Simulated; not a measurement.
# Preparing TaAlO4 (C2/m) as a host crystal, part 2 of 2

Aim: the runs on the perfect crystal TaAlO4 (C2/m) that a defect calculation needs first.

Plane-wave PAW DFT, LDA; relaxation of the defect-free supercell from its symmetric sites (the session's first sound run).

So far: Set-up; Defect free supercell relaxed from its symmetric sites.

### 3. Defect free supercell relaxed from displaced atoms

This step: plane-wave PAW DFT, LDA; relaxation of the defect-free supercell from random displacements, a test of the host's stability.

pristine.rattled/input.yaml, as its differences from pristine.symmetric/input.yaml of step 2:

```diff
@@ -57,6 +57,6 @@
   f_tol: 0.01
-  max_steps: 60
-  escape_saddle: false
+  max_steps: 120
+  random_displacement: { amplitude: 0.08, seed: 57 }
 checkpoint:
-  write: "../pristine.symmetric.run"
+  write: "../pristine.rattled.run"
   compress: false
```

The run is started by

```bash
$ dft run input.yaml --threads 4 --pin off --max-ram 15073MiB --backend cpu --events-out ev --progress --plain --runs-dir out
```

Numbers of over 12 decimals in the logs are rounded to 6 here.

Output:

```text
[...]
Crystal: 144 atoms, lattice volume = 1653.765 Å³
Basis set: ecut = 420 eV, 32329 PW (Γ), exchange–correlation on 160×180×180 points (8 copies of the dense FFT grid, shifted against one another)
Bands: 624, of which v1, the nominal top of the filled ones, is band 480 counted from 1 (479 counted from 0)
Symmetry: 1 space group operations
k-points: 1
[...]
SCF iter   1: F=—  HF=-298181.004874 eV  |F-HF|=—  |Δ(HF+E_count)|=         —  Δρ=1.83e-2  dr2=5.32e0  ethr=1.77e-3  ⟨swp⟩=6.0  Hψ=2421  notcnv=0  defer=122
[...]
SCF iter   9: F=-298179.700182 eV  HF=-298179.700183 eV  |F-HF|=1.21e-7  |Δ(HF+E_count)|=   6.53e-7  Δρ=9.38e-6  dr2=1.56e-6  ethr=2.60e-10  ⟨swp⟩=2.0  Hψ=1914  notcnv=0
SCF 1 converged in 9 iterations: F = -298179.700182 eV  dr2 = 1.56e-6
[...]
relax step   1: F+E_penalty+E_count = -298179.70018249 eV  Δ(F+E_penalty+E_count) = +0.000e0 eV  max|allowed force component| = 6.601e0 eV/Å  Δτ_max = 0.0000 Å  (9 SCF iters, dr2 threshold 2.50e-6 eV, accepted)
[...]
relax step   2: F+E_penalty+E_count = -298188.05742861 eV  Δ(F+E_penalty+E_count) = -8.357e0 eV  max|allowed force component| = 1.726e0 eV/Å  Δτ_max = 0.1047 Å  (7 SCF iters, dr2 threshold 1.00e-4 eV, accepted)
relax step   3: F+E_penalty+E_count = -298189.95619524 eV  Δ(F+E_penalty+E_count) = -1.899e0 eV  max|allowed force component| = 9.106e-2 eV/Å  Δτ_max = 0.0955 Å  (7 SCF iters, dr2 threshold 1.00e-4 eV, accepted)
relax step   4: F+E_penalty+E_count = -298189.96979507 eV  Δ(F+E_penalty+E_count) = -1.360e-2 eV  max|allowed force component| = 1.573e-2 eV/Å  Δτ_max = 0.0172 Å  (7 SCF iters, dr2 threshold 5.18e-7 eV, accepted)
SCF iter   1: F=—  HF=-298189.968516 eV  |F-HF|=—  |Δ(HF+E_count)|=         —  Δρ=1.35e-4  dr2=1.75e-4  ethr=1.92e-7  ⟨swp⟩=2.0  Hψ=1114  notcnv=0  defer=139
[...]
SCF iter   6: F=-298189.969945 eV  HF=-298189.969945 eV  |F-HF|=3.49e-9  |Δ(HF+E_count)|=   3.46e-8  Δρ=9.51e-7  dr2=1.51e-8  ethr=1.04e-11  ⟨swp⟩=4.0  Hψ=1690  notcnv=0
SCF 5 converged in 6 iterations: F = -298189.969945 eV  dr2 = 1.51e-8
relax step   5: F+E_penalty+E_count = -298189.96994490 eV  Δ(F+E_penalty+E_count) = -1.498e-4 eV  max|allowed force component| = 1.477e-3 eV/Å  Δτ_max = 0.0021 Å  (6 SCF iters, accepted)
SCF converged after 6 iterations
Free energy (F): -298189.969945 eV
[...]
Internal energy: -298189.969945 eV  (E = F + TS)
E sigma→0 (E₀):  -298189.969945 eV
Fermi energy:    8.680713 eV
[...]
--- Forces (eV/Å), atoms counted from 1 ---
  atom   1  Ta     0.00009322    -0.00019000     0.00016076
  atom   2  Ta    -0.00002265     0.00040362    -0.00089796
  atom   3  Al     0.00023282    -0.00023531    -0.00111306
  atom   4  Al    -0.00066104    -0.00009904     0.00087934
  atom   5  O      0.00019181     0.00015974    -0.00015653
  atom   6  O     -0.00012336    -0.00005178    -0.00006417
  atom   7  O      0.00034956     0.00013015     0.00012470
  atom   8  O     -0.00005876     0.00025481    -0.00031024
  atom   9  O      0.00001490     0.00023790     0.00005307
  atom  10  O     -0.00028683    -0.00000760     0.00012438
  atom  11  O     -0.00038825    -0.00000804     0.00055765
  atom  12  O      0.00069254    -0.00013377    -0.00072986
  atom  13  Ta     0.00032768    -0.00023597     0.00076681
  atom  14  Ta    -0.00025421    -0.00001804    -0.00048295
  atom  15  Al     0.00029550     0.00022297    -0.00053981
  atom  16  Al     0.00040057    -0.00023475     0.00051311
  atom  17  O     -0.00009217     0.00009266     0.00009794
  atom  18  O     -0.00016012     0.00033396    -0.00001520
  atom  19  O     -0.00004479    -0.00005644    -0.00023123
  atom  20  O     -0.00068885    -0.00002970    -0.00018450
  atom  21  O     -0.00003993    -0.00028569     0.00017481
  atom  22  O      0.00023185    -0.00007732    -0.00056167
  atom  23  O      0.00012185     0.00063769     0.00047089
  atom  24  O     -0.00032427    -0.00015675    -0.00045290
  atom  25  Ta     0.00056570    -0.00071706     0.00082879
  atom  26  Ta    -0.00061112    -0.00000404    -0.00054498
  atom  27  Al     0.00005041    -0.00037491    -0.00046659
  atom  28  Al     0.00036622    -0.00003208     0.00129499
  atom  29  O     -0.00033925     0.00073595    -0.00024221
  atom  30  O      0.00025654     0.00061559     0.00043763
  atom  31  O     -0.00007723    -0.00028037     0.00042186
  atom  32  O     -0.00016959     0.00012691    -0.00007459
  atom  33  O      0.00005025     0.00012034    -0.00055703
  atom  34  O     -0.00022780    -0.00001231    -0.00065115
  atom  35  O     -0.00020888    -0.00006515     0.00041988
  atom  36  O     -0.00012795     0.00021423    -0.00007881
  atom  37  Ta     0.00062963     0.00001144     0.00081736
  atom  38  Ta    -0.00006587     0.00012380    -0.00052354
  atom  39  Al     0.00069157    -0.00025660    -0.00065276
  atom  40  Al    -0.00033968    -0.00049275     0.00013469
  atom  41  O      0.00021884    -0.00044203     0.00023037
  atom  42  O     -0.00063130    -0.00059215     0.00028565
  atom  43  O     -0.00054919     0.00022870     0.00038246
  atom  44  O      0.00044992    -0.00022781    -0.00005234
  atom  45  O      0.00023382     0.00011500     0.00038431
  atom  46  O     -0.00013101     0.00016710     0.00010445
  atom  47  O     -0.00061167     0.00020480     0.00034379
  atom  48  O      0.00034319    -0.00028828    -0.00032271
  atom  49  Ta    -0.00017000    -0.00009267     0.00080035
  atom  50  Ta    -0.00056562    -0.00045738    -0.00029126
  atom  51  Al    -0.00066932    -0.00055260    -0.00080951
  atom  52  Al    -0.00059058    -0.00034927     0.00064658
  atom  53  O     -0.00021342     0.00065536    -0.00020003
  atom  54  O      0.00007237     0.00140648     0.00058746
  atom  55  O      0.00020221     0.00005944     0.00043475
  atom  56  O      0.00010403     0.00002752    -0.00014727
  atom  57  O      0.00034197     0.00033657    -0.00001686
  atom  58  O     -0.00031419    -0.00002312     0.00017910
  atom  59  O     -0.00028085     0.00009112     0.00041157
  atom  60  O      0.00115621    -0.00035870    -0.00006639
  atom  61  Ta    -0.00007413    -0.00017793    -0.00029989
  atom  62  Ta    -0.00102124    -0.00044714    -0.00081258
  atom  63  Al    -0.00039310     0.00031649    -0.00055429
  atom  64  Al     0.00024615    -0.00038575     0.00039266
  atom  65  O     -0.00033333    -0.00032768     0.00041274
  atom  66  O      0.00045296     0.00040718    -0.00017513
  atom  67  O      0.00003051    -0.00007509     0.00028717
  atom  68  O      0.00003373    -0.00013132     0.00000141
  atom  69  O     -0.00009802     0.00046187     0.00059532
  atom  70  O     -0.00012601     0.00037369     0.00077022
  atom  71  O      0.00012665     0.00052325     0.00013449
  atom  72  O      0.00012166    -0.00020610    -0.00033897
  atom  73  Ta     0.00105987     0.00051402     0.00089881
  atom  74  Ta    -0.00028511    -0.00022350    -0.00023053
  atom  75  Al     0.00009961    -0.00049902    -0.00093376
  atom  76  Al     0.00049285    -0.00053089     0.00052412
  atom  77  O     -0.00043112    -0.00013957    -0.00043831
  atom  78  O      0.00081412    -0.00055547     0.00043609
  atom  79  O     -0.00000372     0.00030760     0.00002539
  atom  80  O      0.00022153     0.00004317     0.00004749
  atom  81  O     -0.00035604    -0.00007828    -0.00055705
  atom  82  O     -0.00035070    -0.00031353    -0.00078929
  atom  83  O     -0.00009779     0.00042010     0.00039293
  atom  84  O     -0.00030792    -0.00020254    -0.00032303
  atom  85  Ta     0.00086093    -0.00028281     0.00093448
  atom  86  Ta    -0.00029734    -0.00013032    -0.00108771
  atom  87  Al     0.00109256     0.00048129    -0.00046361
  atom  88  Al    -0.00024477    -0.00058144     0.00079454
  atom  89  O     -0.00017450     0.00027794     0.00002787
  atom  90  O     -0.00005188     0.00068030    -0.00007204
  atom  91  O     -0.00037894     0.00012105     0.00009948
  atom  92  O      0.00111931    -0.00006776    -0.00022291
  atom  93  O      0.00016049    -0.00013081    -0.00032996
  atom  94  O     -0.00010068    -0.00058994    -0.00026947
  atom  95  O     -0.00093315     0.00080296    -0.00002383
  atom  96  O     -0.00004570    -0.00000227    -0.00038210
  atom  97  Ta     0.00016370    -0.00017854     0.00057730
  atom  98  Ta     0.00023386     0.00014042    -0.00013804
  atom  99  Al     0.00014992     0.00034465    -0.00061711
  atom 100  Al    -0.00061261     0.00077790     0.00082057
  atom 101  O     -0.00030842     0.00007457    -0.00024040
  atom 102  O     -0.00004338    -0.00095054     0.00005747
  atom 103  O     -0.00005199    -0.00024077     0.00014497
  atom 104  O     -0.00018255     0.00005198    -0.00030616
  atom 105  O      0.00011937     0.00028167    -0.00044470
  atom 106  O     -0.00022474     0.00016034     0.00021386
  atom 107  O     -0.00033596    -0.00010017     0.00025887
  atom 108  O      0.00072307    -0.00018489    -0.00044864
  atom 109  Ta     0.00022039     0.00026402     0.00053631
  atom 110  Ta    -0.00052274     0.00059347    -0.00111605
  atom 111  Al    -0.00044372     0.00076088    -0.00091293
  atom 112  Al     0.00044418    -0.00028158     0.00047914
  atom 113  O     -0.00040893     0.00041879     0.00024734
  atom 114  O      0.00033107    -0.00020773     0.00009608
  atom 115  O     -0.00049497     0.00009596     0.00016443
  atom 116  O     -0.00000937    -0.00017444    -0.00072139
  atom 117  O      0.00004946     0.00001107     0.00075812
  atom 118  O      0.00024818    -0.00000189     0.00028678
  atom 119  O      0.00008655     0.00041760     0.00012036
  atom 120  O      0.00022949    -0.00026693    -0.00027041
  atom 121  Ta     0.00101087     0.00016793     0.00113414
  atom 122  Ta    -0.00070448     0.00057057    -0.00112424
  atom 123  Al     0.00039197     0.00064429    -0.00058600
  atom 124  Al     0.00067039     0.00032036     0.00147665
  atom 125  O     -0.00052572    -0.00098232    -0.00045412
  atom 126  O      0.00021212    -0.00070566     0.00029314
  atom 127  O     -0.00040575    -0.00002776     0.00010826
  atom 128  O      0.00041235    -0.00012616    -0.00022871
  atom 129  O      0.00009400    -0.00000997    -0.00013105
  atom 130  O     -0.00018380    -0.00033623    -0.00090823
  atom 131  O     -0.00057614    -0.00030549     0.00053180
  atom 132  O     -0.00011454    -0.00032465    -0.00044164
  atom 133  Ta     0.00056610     0.00055608     0.00116667
  atom 134  Ta    -0.00013461     0.00039468    -0.00090785
  atom 135  Al     0.00036544     0.00047624    -0.00035814
  atom 136  Al    -0.00036741     0.00016918     0.00029161
  atom 137  O     -0.00024231    -0.00027980    -0.00008089
  atom 138  O     -0.00004591    -0.00094562     0.00004437
  atom 139  O     -0.00001198     0.00004917    -0.00025591
  atom 140  O      0.00056137    -0.00009198    -0.00008832
  atom 141  O      0.00023294    -0.00010002     0.00045102
  atom 142  O      0.00028108    -0.00028476     0.00035799
  atom 143  O     -0.00062746    -0.00007977     0.00013380
  atom 144  O      0.00030009    -0.00047900    -0.00007738
  max |Σ_I F_I| component: 8.37e-6 eV/Å
--- Relaxed structure (5 steps of the walk, 5 accepted, 0 SCFs on fresh bases) ---
  F+E_penalty+E_count = -298189.96994490 eV   max|allowed force component| = 1.477e-3 eV/Å
  atoms:
    - { symbol: Ta, position: [0.298280, 0.394047, 0.383940] }
    - { symbol: Ta, position: [0.035653, 0.106186, 0.115746] }
    - { symbol: Al, position: [0.266698, 0.299344, 0.089433] }
    - { symbol: Al, position: [0.067236, 0.200889, 0.410253] }
    - { symbol: O, position: [0.119755, 0.358464, 0.398557] }
    - { symbol: O, position: [0.214178, 0.141767, 0.101130] }
    - { symbol: O, position: [0.314358, 0.442375, 0.066845] }
    - { symbol: O, position: [0.019579, 0.057861, 0.432840] }
    - { symbol: O, position: [0.047517, 0.141738, 0.262997] }
    - { symbol: O, position: [0.286420, 0.358490, 0.236689] }
    - { symbol: O, position: [0.087863, 0.262802, 0.070731] }
    - { symbol: O, position: [0.246072, 0.237434, 0.428959] }
    - { symbol: Ta, position: [0.298266, 0.394057, 0.883945] }
    - { symbol: Ta, position: [0.035671, 0.106185, 0.615748] }
    - { symbol: Al, position: [0.266722, 0.299345, 0.589439] }
    - { symbol: Al, position: [0.067216, 0.200895, 0.910253] }
    - { symbol: O, position: [0.119740, 0.358467, 0.898561] }
    - { symbol: O, position: [0.214199, 0.141767, 0.601139] }
    - { symbol: O, position: [0.314371, 0.442370, 0.566844] }
    - { symbol: O, position: [0.019554, 0.057864, 0.932844] }
    - { symbol: O, position: [0.047507, 0.141738, 0.762998] }
    - { symbol: O, position: [0.286421, 0.358502, 0.736693] }
    - { symbol: O, position: [0.087884, 0.262800, 0.570732] }
    - { symbol: O, position: [0.246054, 0.237431, 0.928958] }
    - { symbol: Ta, position: [0.298265, 0.894047, 0.383945] }
    - { symbol: Ta, position: [0.035641, 0.606186, 0.115750] }
    - { symbol: Al, position: [0.266684, 0.799344, 0.089440] }
    - { symbol: Al, position: [0.067219, 0.700892, 0.410258] }
    - { symbol: O, position: [0.119740, 0.858459, 0.398557] }
    - { symbol: O, position: [0.214171, 0.641776, 0.101138] }
    - { symbol: O, position: [0.314342, 0.942375, 0.066858] }
    - { symbol: O, position: [0.019563, 0.557861, 0.432845] }
    - { symbol: O, position: [0.047501, 0.641738, 0.262999] }
    - { symbol: O, position: [0.286403, 0.858493, 0.236695] }
    - { symbol: O, position: [0.087848, 0.762801, 0.070733] }
    - { symbol: O, position: [0.246056, 0.737431, 0.428966] }
    - { symbol: Ta, position: [0.298255, 0.894054, 0.883950] }
    - { symbol: Ta, position: [0.035652, 0.606182, 0.615749] }
    - { symbol: Al, position: [0.266701, 0.799340, 0.589442] }
    - { symbol: Al, position: [0.067202, 0.700893, 0.910254] }
    - { symbol: O, position: [0.119728, 0.858472, 0.898565] }
    - { symbol: O, position: [0.214175, 0.641762, 0.601136] }
    - { symbol: O, position: [0.314370, 0.942367, 0.566855] }
    - { symbol: O, position: [0.019548, 0.557866, 0.932844] }
    - { symbol: O, position: [0.047501, 0.641745, 0.763001] }
    - { symbol: O, position: [0.286409, 0.858492, 0.736699] }
    - { symbol: O, position: [0.087863, 0.762799, 0.570735] }
    - { symbol: O, position: [0.246043, 0.737439, 0.928964] }
    - { symbol: Ta, position: [0.631614, 0.394048, 0.383949] }
    - { symbol: Ta, position: [0.368984, 0.106185, 0.115751] }
    - { symbol: Al, position: [0.600027, 0.299339, 0.089442] }
    - { symbol: Al, position: [0.400566, 0.200889, 0.410256] }
    - { symbol: O, position: [0.453087, 0.358461, 0.398558] }
    - { symbol: O, position: [0.547517, 0.141771, 0.101143] }
    - { symbol: O, position: [0.647684, 0.442372, 0.066856] }
    - { symbol: O, position: [0.352904, 0.057858, 0.432843] }
    - { symbol: O, position: [0.380851, 0.141742, 0.263001] }
    - { symbol: O, position: [0.619751, 0.358489, 0.236699] }
    - { symbol: O, position: [0.421193, 0.262799, 0.070731] }
    - { symbol: O, position: [0.579407, 0.237438, 0.428966] }
    - { symbol: Ta, position: [0.631596, 0.394048, 0.883948] }
    - { symbol: Ta, position: [0.369003, 0.106178, 0.615748] }
    - { symbol: Al, position: [0.600053, 0.299339, 0.589440] }
    - { symbol: Al, position: [0.400549, 0.200892, 0.910253] }
    - { symbol: O, position: [0.453067, 0.358463, 0.898562] }
    - { symbol: O, position: [0.547532, 0.141768, 0.601128] }
    - { symbol: O, position: [0.647705, 0.442372, 0.566857] }
    - { symbol: O, position: [0.352891, 0.057864, 0.932846] }
    - { symbol: O, position: [0.380862, 0.141734, 0.762999] }
    - { symbol: O, position: [0.619760, 0.358489, 0.736698] }
    - { symbol: O, position: [0.421212, 0.262798, 0.570731] }
    - { symbol: O, position: [0.579389, 0.237435, 0.928965] }
    - { symbol: Ta, position: [0.631600, 0.894047, 0.383939] }
    - { symbol: Ta, position: [0.368975, 0.606187, 0.115747] }
    - { symbol: Al, position: [0.600018, 0.799343, 0.089433] }
    - { symbol: Al, position: [0.400549, 0.700889, 0.410249] }
    - { symbol: O, position: [0.453069, 0.858453, 0.398549] }
    - { symbol: O, position: [0.547502, 0.641780, 0.101140] }
    - { symbol: O, position: [0.647692, 0.942375, 0.066847] }
    - { symbol: O, position: [0.352898, 0.557858, 0.432837] }
    - { symbol: O, position: [0.380822, 0.641725, 0.262994] }
    - { symbol: O, position: [0.619731, 0.858494, 0.236689] }
    - { symbol: O, position: [0.421183, 0.762803, 0.070729] }
    - { symbol: O, position: [0.579390, 0.737431, 0.428960] }
    - { symbol: Ta, position: [0.631587, 0.894054, 0.883945] }
    - { symbol: Ta, position: [0.368988, 0.606181, 0.615740] }
    - { symbol: Al, position: [0.600037, 0.799345, 0.589438] }
    - { symbol: Al, position: [0.400537, 0.700895, 0.910250] }
    - { symbol: O, position: [0.453062, 0.858468, 0.898567] }
    - { symbol: O, position: [0.547517, 0.641767, 0.601130] }
    - { symbol: O, position: [0.647700, 0.942371, 0.566848] }
    - { symbol: O, position: [0.352883, 0.557868, 0.932836] }
    - { symbol: O, position: [0.380834, 0.641744, 0.762992] }
    - { symbol: O, position: [0.619721, 0.858495, 0.736693] }
    - { symbol: O, position: [0.421195, 0.762790, 0.570724] }
    - { symbol: O, position: [0.579377, 0.737433, 0.928960] }
    - { symbol: Ta, position: [0.964947, 0.394049, 0.383947] }
    - { symbol: Ta, position: [0.702323, 0.106187, 0.115748] }
    - { symbol: Al, position: [0.933368, 0.299346, 0.089441] }
    - { symbol: Al, position: [0.733908, 0.200888, 0.410253] }
    - { symbol: O, position: [0.786420, 0.358457, 0.398556] }
    - { symbol: O, position: [0.880847, 0.141773, 0.101132] }
    - { symbol: O, position: [0.981019, 0.442375, 0.066854] }
    - { symbol: O, position: [0.686242, 0.057858, 0.432838] }
    - { symbol: O, position: [0.714191, 0.141736, 0.262997] }
    - { symbol: O, position: [0.953092, 0.358494, 0.236697] }
    - { symbol: O, position: [0.754527, 0.262800, 0.070731] }
    - { symbol: O, position: [0.912744, 0.237435, 0.428963] }
    - { symbol: Ta, position: [0.964933, 0.394054, 0.883948] }
    - { symbol: Ta, position: [0.702338, 0.106182, 0.615745] }
    - { symbol: Al, position: [0.933389, 0.299341, 0.589441] }
    - { symbol: Al, position: [0.733885, 0.200897, 0.910254] }
    - { symbol: O, position: [0.786407, 0.358466, 0.898567] }
    - { symbol: O, position: [0.880865, 0.141773, 0.601133] }
    - { symbol: O, position: [0.981037, 0.442370, 0.566855] }
    - { symbol: O, position: [0.686220, 0.057864, 0.932834] }
    - { symbol: O, position: [0.714186, 0.141745, 0.762997] }
    - { symbol: O, position: [0.953089, 0.358501, 0.736698] }
    - { symbol: O, position: [0.754548, 0.262798, 0.570728] }
    - { symbol: O, position: [0.912725, 0.237439, 0.928965] }
    - { symbol: Ta, position: [0.964935, 0.894050, 0.383945] }
    - { symbol: Ta, position: [0.702306, 0.606183, 0.115748] }
    - { symbol: Al, position: [0.933356, 0.799345, 0.089440] }
    - { symbol: Al, position: [0.733889, 0.700894, 0.410257] }
    - { symbol: O, position: [0.786402, 0.858458, 0.398550] }
    - { symbol: O, position: [0.880834, 0.641773, 0.101140] }
    - { symbol: O, position: [0.981012, 0.942374, 0.066853] }
    - { symbol: O, position: [0.686235, 0.557861, 0.432842] }
    - { symbol: O, position: [0.714166, 0.641738, 0.262998] }
    - { symbol: O, position: [0.953071, 0.858495, 0.236694] }
    - { symbol: O, position: [0.754514, 0.762797, 0.070730] }
    - { symbol: O, position: [0.912724, 0.737435, 0.428965] }
    - { symbol: Ta, position: [0.964921, 0.894055, 0.883951] }
    - { symbol: Ta, position: [0.702321, 0.606183, 0.615747] }
    - { symbol: Al, position: [0.933371, 0.799348, 0.589446] }
    - { symbol: Al, position: [0.733872, 0.700890, 0.910252] }
    - { symbol: O, position: [0.786391, 0.858463, 0.898555] }
    - { symbol: O, position: [0.880847, 0.641775, 0.601138] }
    - { symbol: O, position: [0.981030, 0.942373, 0.566847] }
    - { symbol: O, position: [0.686215, 0.557860, 0.932841] }
    - { symbol: O, position: [0.714169, 0.641742, 0.762999] }
    - { symbol: O, position: [0.953073, 0.858510, 0.736700] }
    - { symbol: O, position: [0.754529, 0.762801, 0.570731] }
    - { symbol: O, position: [0.912711, 0.737437, 0.928966] }
```

Wall time 1.8 min (4 threads of Arm Neoverse V2, shared host); peak memory 2.6 GiB.

Step by step:

| step | energy less that of the first step (eV) | largest force component (eV/Å) |
| --- | --- | --- |
| 1 | 0.0000 | 6.6011 |
| 2 | -8.3572 | 1.7264 |
| 3 | -10.2560 | 0.0911 |
| 4 | -10.2696 | 0.0157 |
| 5 | -10.2698 | 0.0015 |

The relaxation ends 71 meV an atom lower than the displaced start, with a largest force component of 0.0015 eV/Å.

### 4. Summary of results

* supercell relaxed in its symmetry less the displaced and relaxed one: 0.000 eV

What this shows: First to last step the energy falls by 0.011 eV; the largest move, 0.007 Å, is that of O137 and 23 other atoms alike. The energy fell by 10.270 eV from the randomly displaced start; against the sites as typed, O42 ends farthest off, by 0.01 Å, once the mean shift is taken out. The displaced cell ends within 0.01 eV of the symmetric one relaxed in its symmetry, so no lower structure shows in this supercell. All at zero temperature.

[Logs are printed without paths, hosts, clocks, repeated set-up lines and the standing remarks that a program may print on its own settings, such as how far it seeks lower states.]

[Hosts, paths, dates, database ids (printed as entryN), source tags and the programs' standing remarks are cut or masked in the printed files.]

[Runs of the host that timed out are not shown.]

[For some hosts the program warned that the k-mesh of the response run may be too coarse for force constants and the static dielectric constant; such warnings are not always shown.]
